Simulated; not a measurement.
# Direct or indirect: CdH2SO sheet (P3m1)

```
CELL_PARAMETERS angstrom
3.92488 0.00000 0.00000
-1.96244 3.39905 0.00000
0.00000 0.00000 33.00555
ATOMIC_POSITIONS crystal
Cd 0.33333 0.66667 0.29985
S 0.00000 0.00000 0.33946
O 0.66667 0.33333 0.26877
H 0.00000 0.00000 0.38037
H 0.66667 0.33333 0.23931
```

Method: PBE, independent particles, without spin-orbit coupling, line width 0.1 eV (Gaussian). The band structure gives a fundamental gap of 1.53 eV. The spectrum of vertical transitions near the edge:

| E (eV) | absorbance (%), E ∥ xy |
| --- | --- |
| 1.08 | 0.00 |
| 1.20 | 0.00 |
| 1.32 | 0.00 |
| 1.44 | 0.04 |
| 1.56 | 0.22 |
| 1.68 | 0.31 |
| 1.80 | 0.28 |
| 1.92 | 0.26 |
| 2.04 | 0.25 |
| 2.16 | 0.25 |
| 2.28 | 0.25 |
| 2.40 | 0.25 |
| 2.52 | 0.25 |
| 2.64 | 0.26 |
| 2.76 | 0.26 |
| 2.88 | 0.28 |
| 3.00 | 0.61 |
| 3.12 | 1.65 |
| 3.24 | 1.96 |
| 3.36 | 2.02 |
| 3.48 | 2.23 |
| 3.60 | 2.17 |
| 3.72 | 2.03 |
| 3.84 | 1.92 |
| 3.96 | 1.95 |
| 4.08 | 2.14 |
| 4.20 | 2.03 |

**Question.** Is the gap direct or indirect, and about where do vertical transitions set in?

**Answer.** Direct: the band path has its least direct gap at the fundamental one, 1.53 eV, and the curves rise from there. Lines are broadened by 0.1 eV, which spreads the edge. Along the first axis the transitions at the gap are weak, so the curve there climbs slowly.

Note: cells built here by substitution need not match a known phase.

Run times and hardware (PBE, CdH2SO, 5 atoms, k-mesh 8×8×1, cutoff 420 eV), all on 4 threads of Intel Xeon Platinum 8488C (Sapphire Rapids), shared host:

| run | dense mesh | wall time |
| --- | --- | --- |
| cell relaxation | – | 14 s |
| SCF and bands | – | 8.4 s |
| SCF and optical response | 12×12×1 | 38 s |

[Logs are printed without paths, hosts, clocks, repeated set-up lines and the standing remarks that a program may print on its own settings, such as how far it seeks lower states.]
